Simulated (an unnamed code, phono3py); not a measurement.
**NaF (Villiaumite, Fm-3m): solver, mesh and scattering choices in phono3py**

The second- and third-order constants of NaF (Villiaumite) come from an earlier supercell run; what does phono3py make of them?

What experiment has found for this phase:
- thermal conductivity 18.4 W/m/K near room temperature (given in “Combining the AFLOW GIBBS and Elastic Libraries to efficiently and robustly screen thermo-mechanical properties of solids”, 2017, arXiv:1611.05714)
- thermal conductivity 16.5 W/m/K near room temperature (given in “Predicting the lattice thermal conductivity of solids by solving the Boltzmann transport equation: AFLOW - AAPL an automated, accurate and efficient framework”, 2017, arXiv:1611.05481)

Program: phono3py 4.10.0. Level of theory: DFT PBEsol, scalar-relativistic, plane waves, PAW; phono3py on the unnamed code's force constants. Results are calculated unless marked as measured.

**1. Set-up**

It takes space group Fm-3m (No. 225, cubic). The conventional cell has a = 4.629 Å, b = 4.629 Å, c = 4.629 Å, α = 90.00°, β = 90.00°, γ = 90.00°. Nearest to Na lie 6 F at 2.31 Å. Nearest to F lie 6 Na at 2.31 Å. Farther neighbours and most contacts between anions are not listed.

As a file:

```cif
data_structure
_symmetry_space_group_name_H-M 'P 1'
_symmetry_Int_Tables_number 1
_cell_length_a 3.2733
_cell_length_b 3.2733
_cell_length_c 3.2733
_cell_angle_alpha 60.000
_cell_angle_beta 60.000
_cell_angle_gamma 60.000
_cell_volume 24.80
loop_
_atom_site_label
_atom_site_type_symbol
_atom_site_fract_x
_atom_site_fract_y
_atom_site_fract_z
_atom_site_occupancy
Na1 Na 0.00000 0.00000 0.00000 1
F2 F 0.50000 0.50000 0.50000 1
```

**2. Relaxation-time solution**

The base run: each mode relaxes on its own with natural isotopes, and rates are split into normal and umklapp parts.

File phono3py.yaml:

```yaml
phono3py:
  version: "4.10.0"
  frequency_unit_conversion_factor: 15.633302
  symmetry_tolerance: 1.00000e-05

physical_unit:
  atomic_mass: "AMU"
  length: "angstrom"

space_group:
  type: "Fm-3m"
  number: 225
  Hall_symbol: "-F 4 2 3"

primitive_matrix:
- [  1.000000000000000,  0.000000000000000,  0.000000000000000 ]
- [  0.000000000000000,  1.000000000000000,  0.000000000000000 ]
- [  0.000000000000000,  0.000000000000000,  1.000000000000000 ]

supercell_matrix:
- [   3,   0,   0 ]
- [   0,   3,   0 ]
- [   0,   0,   3 ]

# [primitive_cell block left out]
unit_cell:
  lattice:
  - [     0.000000000000000,     2.314569119000000,     2.314569119000000 ] # a
  - [     2.314569119000000,     0.000000000000000,     2.314569119000000 ] # b
  - [     2.314569119000000,     2.314569119000000,     0.000000000000000 ] # c
  points:
  - symbol: Na # 1
    coordinates: [  0.000000000000000,  0.000000000000000,  0.000000000000000 ]
    mass: 22.989769
    reduced_to: 1
  - symbol: F # 2
    coordinates: [  0.500000000000000,  0.500000000000000,  0.500000000000000 ]
    mass: 18.998403
    reduced_to: 2

# [supercell block left out]
phonon_supercell_matrix:
- [   6,   0,   0 ]
- [   0,   6,   0 ]
- [   0,   0,   6 ]

# [phonon_primitive_cell block left out]
# [phonon_supercell block left out]
nac:
  born_effective_charge:
  - # 1 (Na)
    - [  1.012066958530205,  0.000000000000000,  0.000000000000000 ]
    - [  0.000000000000000,  1.012066958530205,  0.000000000000000 ]
    - [  0.000000000000000,  0.000000000000000,  1.012066958530205 ]
  - # 2 (F)
    - [ -1.012066958530205,  0.000000000000000,  0.000000000000000 ]
    - [  0.000000000000000, -1.012066958530205,  0.000000000000000 ]
    - [  0.000000000000000,  0.000000000000000, -1.012066958530205 ]
  dielectric_constant:
    - [  1.894774368805514,  0.000000000000000,  0.000000000000000 ]
    - [  0.000000000000000,  1.894774368805514,  0.000000000000000 ]
    - [  0.000000000000000,  0.000000000000000,  1.894774368805514 ]
  unit_conversion_factor: 14.399645
```

Launch:

```sh
> phono3py phono3py.yaml --mesh 23 23 23 --br --isotope --nu --ts 100 150 200 300 400 500 600 800
```

The program printed:

```text
Rust backend (phonors) using rayon (16 threads).
Running in phono3py.load mode.
Spglib version 2.8.0
----------------------------- General settings -----------------------------
Run mode: conductivity-RTA
HDF5 data compression filter: gzip
Crystal structure was read from "phono3py.yaml".
Supercell (dim): [3 3 3]
Phonon supercell (dim-fc2): [6 6 6]
Primitive matrix:
  [1. 0. 0.]
  [0. 1. 0.]
  [0. 0. 1.]
Spacegroup: Fm-3m (225)
Use -v option to watch primitive cell, unit cell, and supercell structures.
NAC parameters were read from "phono3py.yaml".
fc3 was read from "fc3.hdf5".
fc2 was read from "fc2.hdf5".
----------------------------- Force constants ------------------------------
Max drift of fc3: 0.00000000 (zzz) 0.00000000 (zzz) 0.00000000 (zzz)
Max drift of fc2: -0.00000000 (yy) -0.00000000 (yy)
--------------------------- Calculation settings ---------------------------
Non-analytical term correction (NAC): True
NAC unit conversion factor:  14.39964
BZ integration: Tetrahedron-method
Temperature:  100.0  150.0  200.0  300.0  400.0 ... 800.0
Cutoff frequency: 0.01
Mesh sampling: [ 23 23 23 ]
Generating grid system ... [ 23 23 23 ]
fc3-r2q-transformation over three atoms: True
--------------------------- Phonon calculations ----------------------------
Use NAC by Gonze et al. (no real space sum in current implementation)
  PRB 50, 13035(R) (1994), PRB 55, 10355 (1997)
  G-cutoff distance: 1.42, Number of G-points: 307, Lambda: 0.20
Running harmonic phonon calculations...
-------------------- Lattice thermal conductivity (RTA) --------------------
Running heat capacity calculations...
Running velocity calculations...
Running isotope scattering calculations with tetrahedron method...
======================= Grid point 0 (1/364) =======================
q-point: ( 0.00  0.00  0.00)
Boundary mean free path (millimeter): 1000.000
Mass variance parameters: 0.00e+00 0.00e+00
Number of triplets: 364
Frequency     group velocity (x, y, z)     |gv|
   0.000   (   0.000    0.000    0.000)    0.000
   0.000   (   0.000    0.000    0.000)    0.000
   0.000   (   0.000    0.000    0.000)    0.000
   7.176   (   0.000    0.000    0.000)    0.000
   7.176   (   0.000    0.000    0.000)    0.000
   7.176   (   0.000    0.000    0.000)    0.000
======================= Grid point 1 (2/364) =======================
q-point: ( 0.04  0.00  0.00)
Boundary mean free path (millimeter): 1000.000
Mass variance parameters: 0.00e+00 0.00e+00
Number of triplets: 1156
Frequency     group velocity (x, y, z)     |gv|
   0.576   ( -20.387   20.387   20.387)   35.310
   0.576   ( -20.387   20.387   20.387)   35.310
   0.893   ( -31.616   31.616   31.616)   54.760
   7.164   (   0.810   -0.810   -0.810)    1.402
   7.164   (   0.810   -0.810   -0.810)    1.402
  11.985   (   1.554   -1.554   -1.554)    2.692
[361 grid points left out]
======================= Grid point 2943 (364/364) =======================
q-point: (-0.26  0.48  0.22)
Boundary mean free path (millimeter): 1000.000
Mass variance parameters: 0.00e+00 0.00e+00
Number of triplets: 3180
Frequency     group velocity (x, y, z)     |gv|
   5.922   (  18.623   16.928    0.000)   25.167
   6.296   ( -18.770   12.099   -0.000)   22.332
   6.346   (   2.284  -22.989   -0.000)   23.102
   6.801   (  -1.663   -3.059   -0.000)    3.482
   7.909   (   0.447    5.014    0.000)    5.034
   7.957   (   0.605   -5.354   -0.000)    5.388
=================== End of collection of collisions ===================
----------- Thermal conductivity (W/m-k) with tetrahedron method -----------
#  T(K)        xx         yy         zz         yz         xz         xy
  100.0      73.205     73.205     73.205      0.000     -0.000     -0.000
  150.0      46.752     46.752     46.752      0.000     -0.000     -0.000
  200.0      34.749     34.749     34.749      0.000     -0.000     -0.000
  300.0      23.084     23.084     23.084      0.000     -0.000     -0.000
  400.0      17.304     17.304     17.304      0.000     -0.000     -0.000
  500.0      13.842     13.842     13.842      0.000     -0.000     -0.000
  600.0      11.535     11.535     11.535      0.000     -0.000     -0.000
  800.0       8.651      8.651      8.651      0.000     -0.000     -0.000

Thermal conductivity related properties were written into
"kappa-m232323.hdf5".
Summary of calculation was written in "phono3py.yaml".
```

It took 72 s on 16 threads of Arm Neoverse N1, shared host; peak memory 0.33 GiB.

Numbers from this step:

```yaml
kappa_at_300_k: 23.08 W/m/K
kappa_xx_yy_zz_at_300_k: 23.08, 23.08, 23.08 W/m/K
normal_share_of_three_phonon_scattering_at_300_k: 0.724
```

W/m/K. Kappa, by row:

```
T (K)     xx     yy     zz  yz  xz  xy
  100  73.21  73.21  73.21   0   0   0
  150  46.75  46.75  46.75   0   0   0
  200  34.75  34.75  34.75   0   0   0
  300  23.08  23.08  23.08   0   0   0
  400   17.3   17.3   17.3   0   0   0
  500  13.84  13.84  13.84   0   0   0
  600  11.54  11.54  11.54   0   0   0
  800  8.651  8.651  8.651   0   0   0
```

The lattice thermal conductivity, xx by temperature:

```
temperature (K)  lattice thermal conductivity, xx (W/m/K)
            100                                      73.2
            150                                      46.8
            200                                      34.8
            300                                      23.1
            400                                      17.3
            500                                      13.8
            600                                      11.5
            800                                      8.65
```

Table of mean scattering rate at 300 K by frequency:

```
frequency (THz)  normal (1/ps)  umklapp (1/ps)
           0.25              -               -
           0.75         0.0577         0.00865
           1.25         0.0862          0.0194
           1.75          0.164          0.0357
           2.25          0.248          0.0579
           2.75          0.307          0.0683
           3.25          0.296          0.0645
           3.75          0.277          0.0751
           4.25          0.189           0.084
           4.75          0.162           0.101
           5.25          0.159          0.0982
           5.75          0.147          0.0758
           6.25           0.22          0.0829
           6.75          0.267           0.052
           7.25          0.335          0.0247
           7.75          0.298           0.102
           8.25          0.331           0.241
           8.75          0.477           0.414
           9.25           0.68           0.459
           9.75           1.02           0.481
          10.25           1.55           0.486
          10.75           2.45           0.625
          11.25           4.54           0.858
          11.75           8.35            1.21
```

The base value at 300 K is 23.1 W/(m K).

The lattice thermal conductivity, xx is 23.1 W/m/K at 300 K, going as T^-1.0 above 200 K.

**3. Two programs, one set of constants**

This step: DFT PBEsol, scalar-relativistic, plane waves, PAW (unnamed code).

The unnamed code's figure includes its coherence part. Comparison, by row:

```
T (K)  unnamed RTA (W/m/K)  phono3py RTA (W/m/K)  difference (%)
  100               73.31                 73.21           -0.14
  150               46.88                 46.75           -0.28
  200               34.91                 34.75           -0.46
  300               23.29                 23.08            -0.9
  400               17.55                  17.3           -1.42
  500               14.12                 13.84           -1.98
  600               11.83                 11.54           -2.45
  800               8.987                 8.651           -3.74
```

**4. Without isotopes, third order supercell 3×3×3, supercell 6×6×6**

Leaving out the isotope term shows how much the natural mass disorder scatters.

This step: DFT PBEsol, scalar-relativistic, plane waves, PAW; phono3py on the unnamed code's force constants (phono3py 4.10.0).

phono3py.yaml is that of step 2.

Launch:

```sh
> phono3py phono3py.yaml --mesh 23 23 23 --br --ts 100 150 200 300 400 500 600 800
```

The program printed:

```text
[banner, memory and clock lines left out]
Rust backend (phonors) using rayon (16 threads).
Running in phono3py.load mode.
Spglib version 2.8.0
----------------------------- General settings -----------------------------
Run mode: conductivity-RTA
HDF5 data compression filter: gzip
Crystal structure was read from "phono3py.yaml".
Supercell (dim): [3 3 3]
Phonon supercell (dim-fc2): [6 6 6]
Primitive matrix:
  [1. 0. 0.]
  [0. 1. 0.]
  [0. 0. 1.]
Spacegroup: Fm-3m (225)
Use -v option to watch primitive cell, unit cell, and supercell structures.
NAC parameters were read from "phono3py.yaml".
fc3 was read from "fc3.hdf5".
fc2 was read from "fc2.hdf5".
----------------------------- Force constants ------------------------------
Max drift of fc3: 0.00000000 (zzz) 0.00000000 (zzz) 0.00000000 (zzz)
Max drift of fc2: -0.00000000 (yy) -0.00000000 (yy)
--------------------------- Calculation settings ---------------------------
Non-analytical term correction (NAC): True
NAC unit conversion factor:  14.39964
BZ integration: Tetrahedron-method
Temperature:  100.0  150.0  200.0  300.0  400.0 ... 800.0
Cutoff frequency: 0.01
Mesh sampling: [ 23 23 23 ]
Generating grid system ... [ 23 23 23 ]
fc3-r2q-transformation over three atoms: True
--------------------------- Phonon calculations ----------------------------
  PRB 50, 13035(R) (1994), PRB 55, 10355 (1997)
  G-cutoff distance: 1.42, Number of G-points: 307, Lambda: 0.20
Running harmonic phonon calculations...
-------------------- Lattice thermal conductivity (RTA) --------------------
Running heat capacity calculations...
Running velocity calculations...
======================= Grid point 0 (1/364) =======================
q-point: ( 0.00  0.00  0.00)
Boundary mean free path (millimeter): 1000.000
Number of triplets: 364
Frequency     group velocity (x, y, z)     |gv|
   0.000   (   0.000    0.000    0.000)    0.000
   0.000   (   0.000    0.000    0.000)    0.000
   0.000   (   0.000    0.000    0.000)    0.000
   7.176   (   0.000    0.000    0.000)    0.000
   7.176   (   0.000    0.000    0.000)    0.000
   7.176   (   0.000    0.000    0.000)    0.000
======================= Grid point 1 (2/364) =======================
q-point: ( 0.04  0.00  0.00)
Boundary mean free path (millimeter): 1000.000
Number of triplets: 1156
Frequency     group velocity (x, y, z)     |gv|
   0.576   ( -20.387   20.387   20.387)   35.310
   0.576   ( -20.387   20.387   20.387)   35.310
   0.893   ( -31.616   31.616   31.616)   54.760
   7.164   (   0.810   -0.810   -0.810)    1.402
   7.164   (   0.810   -0.810   -0.810)    1.402
  11.985   (   1.554   -1.554   -1.554)    2.692
[361 grid points left out]
======================= Grid point 2943 (364/364) =======================
q-point: (-0.26  0.48  0.22)
Boundary mean free path (millimeter): 1000.000
Number of triplets: 3180
Frequency     group velocity (x, y, z)     |gv|
   5.922   (  18.623   16.928    0.000)   25.167
   6.296   ( -18.770   12.099   -0.000)   22.332
   6.346   (   2.284  -22.989   -0.000)   23.102
   6.801   (  -1.663   -3.059   -0.000)    3.482
   7.909   (   0.447    5.014    0.000)    5.034
   7.957   (   0.605   -5.354   -0.000)    5.388
=================== End of collection of collisions ===================
----------- Thermal conductivity (W/m-k) with tetrahedron method -----------
#  T(K)        xx         yy         zz         yz         xz         xy
  100.0      73.205     73.205     73.205      0.000     -0.000     -0.000
  150.0      46.752     46.752     46.752      0.000     -0.000     -0.000
  200.0      34.749     34.749     34.749      0.000     -0.000     -0.000
  300.0      23.084     23.084     23.084      0.000     -0.000     -0.000
  400.0      17.304     17.304     17.304      0.000     -0.000     -0.000
  500.0      13.842     13.842     13.842      0.000     -0.000     -0.000
  600.0      11.535     11.535     11.535      0.000     -0.000     -0.000
  800.0       8.651      8.651      8.651      0.000     -0.000     -0.000

Thermal conductivity related properties were written into
"kappa-m232323.hdf5".
Summary of calculation was written in "phono3py.yaml".
```

It took 63 s on 16 threads; peak memory 0.33 GiB; 14 min of CPU time.

W/m/K. Kappa, by row:

(Unchanged from step 2.)

Nothing changes, since the natural mass variance of these elements is zero or negligible.

**5. Another q-mesh, third order supercell 3×3×3, supercell 6×6×6**

The q-mesh of the transport sums changes, with the same scattering terms.

phono3py.yaml is that of step 4.

Launch:

```sh
> phono3py phono3py.yaml --mesh 5 5 5 --br --isotope --ts 100 300 600
```

The program printed:

```text
[banner, memory and clock lines left out]
Rust backend (phonors) using rayon (16 threads).
Running in phono3py.load mode.
Spglib version 2.8.0
----------------------------- General settings -----------------------------
Run mode: conductivity-RTA
HDF5 data compression filter: gzip
Crystal structure was read from "phono3py.yaml".
Supercell (dim): [3 3 3]
Phonon supercell (dim-fc2): [6 6 6]
Primitive matrix:
  [1. 0. 0.]
  [0. 1. 0.]
  [0. 0. 1.]
Spacegroup: Fm-3m (225)
Use -v option to watch primitive cell, unit cell, and supercell structures.
NAC parameters were read from "phono3py.yaml".
fc3 was read from "fc3.hdf5".
fc2 was read from "fc2.hdf5".
----------------------------- Force constants ------------------------------
Max drift of fc3: 0.00000000 (zzz) 0.00000000 (zzz) 0.00000000 (zzz)
Max drift of fc2: -0.00000000 (yy) -0.00000000 (yy)
--------------------------- Calculation settings ---------------------------
Non-analytical term correction (NAC): True
NAC unit conversion factor:  14.39964
BZ integration: Tetrahedron-method
Temperature:  100.0  300.0  600.0
Cutoff frequency: 0.01
Mesh sampling: [ 5 5 5 ]
Generating grid system ... [ 5 5 5 ]
fc3-r2q-transformation over three atoms: True
--------------------------- Phonon calculations ----------------------------
  PRB 50, 13035(R) (1994), PRB 55, 10355 (1997)
  G-cutoff distance: 1.42, Number of G-points: 307, Lambda: 0.20
Running harmonic phonon calculations...
-------------------- Lattice thermal conductivity (RTA) --------------------
Running heat capacity calculations...
Running velocity calculations...
Running isotope scattering calculations with tetrahedron method...
======================= Grid point 0 (1/10) =======================
q-point: ( 0.00  0.00  0.00)
Boundary mean free path (millimeter): 1000.000
Mass variance parameters: 0.00e+00 0.00e+00
Number of triplets: 10
Frequency     group velocity (x, y, z)     |gv|
   0.000   (   0.000    0.000    0.000)    0.000
   0.000   (   0.000    0.000    0.000)    0.000
   0.000   (   0.000    0.000    0.000)    0.000
   7.176   (   0.000    0.000    0.000)    0.000
   7.176   (   0.000    0.000    0.000)    0.000
   7.176   (   0.000    0.000    0.000)    0.000
======================= Grid point 1 (2/10) =======================
q-point: ( 0.20  0.00  0.00)
Boundary mean free path (millimeter): 1000.000
Mass variance parameters: 0.00e+00 0.00e+00
Number of triplets: 19
Frequency     group velocity (x, y, z)     |gv|
   2.566   ( -18.443   18.443   18.443)   31.945
   2.566   ( -18.443   18.443   18.443)   31.945
   4.025   ( -29.742   29.742   29.742)   51.515
   6.944   (   3.581   -3.581   -3.581)    6.202
   6.944   (   3.581   -3.581   -3.581)    6.202
  11.549   (   7.120   -7.120   -7.120)   12.331
[7 grid points left out]
======================= Grid point 40 (10/10) =======================
q-point: ( 0.60  0.40  0.20)
Boundary mean free path (millimeter): 1000.000
Mass variance parameters: 0.00e+00 0.00e+00
Number of triplets: 39
Frequency     group velocity (x, y, z)     |gv|
   5.494   (   0.000   25.032   10.043)   26.972
   5.532   (  -0.000   15.294    9.841)   18.187
   6.325   (   0.000  -12.470    8.267)   14.962
   7.496   (  -0.000   -4.797    0.140)    4.799
   7.778   (   0.000    4.416    2.214)    4.940
   8.204   (   0.000  -11.632  -17.446)   20.968
=================== End of collection of collisions ===================
----------- Thermal conductivity (W/m-k) with tetrahedron method -----------
#  T(K)        xx         yy         zz         yz         xz         xy
  100.0     102.868    102.868    102.868      0.000      0.000     -0.000
  300.0      33.002     33.002     33.002      0.000      0.000     -0.000
  600.0      16.466     16.466     16.466      0.000      0.000     -0.000

Thermal conductivity related properties were written into
"kappa-m555.hdf5".
Summary of calculation was written in "phono3py.yaml".
```

It took 5.7 s on 16 threads; peak memory 0.33 GiB; 6 s of CPU time.

Numbers from this step:

```
κ at 300 K            : 33 W/m/K
κ xx, yy, zz at 300 K : 33, 33, 33 W/m/K
```

W/m/K. Kappa, by row:

```
T (K)     xx     yy     zz  yz  xz  xy
  100  102.9  102.9  102.9   0   0   0
  300     33     33     33   0   0   0
  600  16.47  16.47  16.47   0   0   0
```

This mesh is too coarse for the transport sums: κ at 300 K comes out at 33 against 23.1 W/(m K) in the base run.

(Part 1 of 5 ends here.)

[Logs are printed without paths, hosts, clocks, repeated set-up lines and the standing remarks that a program may print on its own settings, such as how far it seeks lower states.]

[Hosts, paths, dates, database ids (printed as entryN), source tags and the programs' standing remarks are cut or masked in the printed files.]

[A step with changed settings may run another functional than the one named; its input shows which.]
